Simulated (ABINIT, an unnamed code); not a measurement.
Planning a run of ABINIT 10.8.3 on Al3BC (P6_3/mmc). The input:

```
acell 3*1.0 Angstrom
rprim 
  3.481176662135 0.000000000017 0.000000000000
  -1.740588331082 3.014787424462 0.000000000000
  0.000000000000 0.000000000000 11.468372060000
ntypat 3
znucl 13 5 6
natom 10
typat 1 1 1 1 1 1 2 2 3 3
xred 
  0.666666666667 0.333333333333 0.924244960000
  0.333333333333 0.666666666667 0.075755040000
  0.333333333333 0.666666666667 0.424244960000
  0.666666666667 0.333333333333 0.575755040000
  0.000000000000 0.000000000000 0.750000000000
  0.000000000000 0.000000000000 0.250000000000
  0.000000000000 0.000000000000 0.000000000000
  0.000000000000 0.000000000000 0.500000000000
  0.333333333333 0.666666666667 0.250000000000
  0.666666666667 0.333333333333 0.750000000000
pp_dirpath "pseudos"
pseudos "Al.upf, B.upf, C.upf"
ecut 37
ngkpt 3 3 1
nshiftk 1
shiftk 0 0 0
kptopt 1
chksymbreak 0
istwfk *1
occopt 1
irdwfk 1
optdriver 99
bs_calctype 1
mbpt_sciss 0.343 eV
bs_loband 6
nband 27
bs_exchange_term 1
bs_coulomb_term 21
bs_coupling 0
bs_algorithm 2
bs_freq_mesh 0 8 0.05 eV
zcut 0.15 eV
ecuteps 3.6
ecutwfn 18.5
inclvkb 2
mdf_epsinf 11.81
irdden 1
bs_haydock_niter 300
bs_haydock_tol -0.02 0
indata_prefix "in"
outdata_prefix "out"
tmpdata_prefix "tmp"
```

```sh
OMP_NUM_THREADS=1 mpirun -n 4 abinit run.abi > log
```

**Question.** How long will it take on 4 MPI ranks of Arm Neoverse V1, shared host, and how much memory?

It took 31 s; on shared hardware allow 16 s to 62 s. Peak host memory was 0.46 GiB.

The kernel grows as the square of the matrix size, and full diagonalisation as its cube.

[Paths, hosts, dates, memory and timing lines, banners, echoed tables and standing remarks are left out of the program output.]

[Logs are printed without paths, hosts, clocks, repeated set-up lines and the standing remarks that a program may print on its own settings, such as how far it seeks lower states.]

[Runs of the session that timed out or met a known fault of the program may be left out.]

[Hosts, paths, dates, database ids (printed as entryN), source tags and the programs' standing remarks are cut or masked in the printed files.]

[G0W0 gaps are taken among the corrected bands and points alone; a level outside them can change the order at an edge.]

[Where the unnamed code stands beside ABINIT at settings called matched, ABINIT's density can come from a denser mesh and the files from another edition; pairs whose starting gaps differed by over 0.03 eV were left out, so agreement reads better than it is.]
